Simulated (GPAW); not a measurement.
# RbBr (Fm-3m): refractive index against wavelength

The refractive index of RbBr (Fm-3m) below the direct gap (4.37 eV on the mesh) is read from one computed spectrum, n = √(Re ε).

It takes space group Fm-3m (No. 225, cubic). Conventional cell: a = 6.854 Å, b = 6.854 Å, c = 6.854 Å, α = 90.00°, β = 90.00°, γ = 90.00°. Around Rb on site a lie 6 Br at 3.43 Å. Br on site b is surrounded by 6 Rb at 3.43 Å.

Method: GPAW 26.7.0, PBE, RPA, k-mesh 9×9×9, local fields up to 50 eV, Lorentzian half width 0.15 eV.

Launch of the response step: `OMP_NUM_THREADS=1 python df.py`. The run took 83 s, its band step included, on 1 thread of Arm Neoverse V1, on a shared host.

| wavelength (nm) | photon energy E (eV) | n |
| --- | --- | --- |
| 1064 | 1.165 | 1.5416 |
| 850 | 1.459 | 1.5464 |
| 700 | 1.771 | 1.5528 |
| 633 | 1.959 | 1.5574 |
| 532 | 2.331 | 1.5686 |
| 450 | 2.755 | 1.5851 |
| 405 | 3.061 | ? |

In the single-oscillator model n² − 1 = E₀E_d/(E₀² − E²), so 1/(n² − 1) = E₀/E_d − E²/(E₀E_d) is linear in E².

Working, on the rows shown:

| x = E² (eV²) | y = 1/(n² − 1) |
| --- | --- |
| 1.35784 | 0.726464 |
| 2.12762 | 0.718725 |
| 3.13716 | 0.708623 |
| 3.83641 | 0.701511 |
| 5.43137 | 0.684694 |
| 7.59115 | 0.661139 |

Means: x̄ = 3.9136, ȳ = 0.70019. Σ(x − x̄)(y − ȳ) = -0.274, Σ(x − x̄)² = 26.16. Slope = -0.274 / 26.16 = -0.01048; intercept = ȳ − slope · x̄ = 0.74119. Turned back into n, the line misses the rows shown by at most 0.00038.

Q: Fill in the last column of the withheld row.

A: At x = 9.3718 the line gives y = 0.64301, that is 1.5985. The run gave 1.6003, so the extrapolation is off by 0.0018, 3 % of the range in the table.

Refitted with all rows, the slope is -0.01069 and the intercept 0.74186. These give E₀ = √(intercept/−slope) = 8.33 eV and E_d = E₀/intercept = 11.2 eV; E₀ is 1.9 times the direct gap. The electronic limit at long wavelengths, without lattice vibrations, is n = √(1 + 1/intercept) = 1.532. The cell comes from an older database entry, whose edges can be off by a per cent or so. Excitons are left out; PBE gaps are as a rule too small. The values come from a sum over the points of one k-mesh and carry its error, which grows as the direct gap shrinks. Spin-orbit coupling is left out.
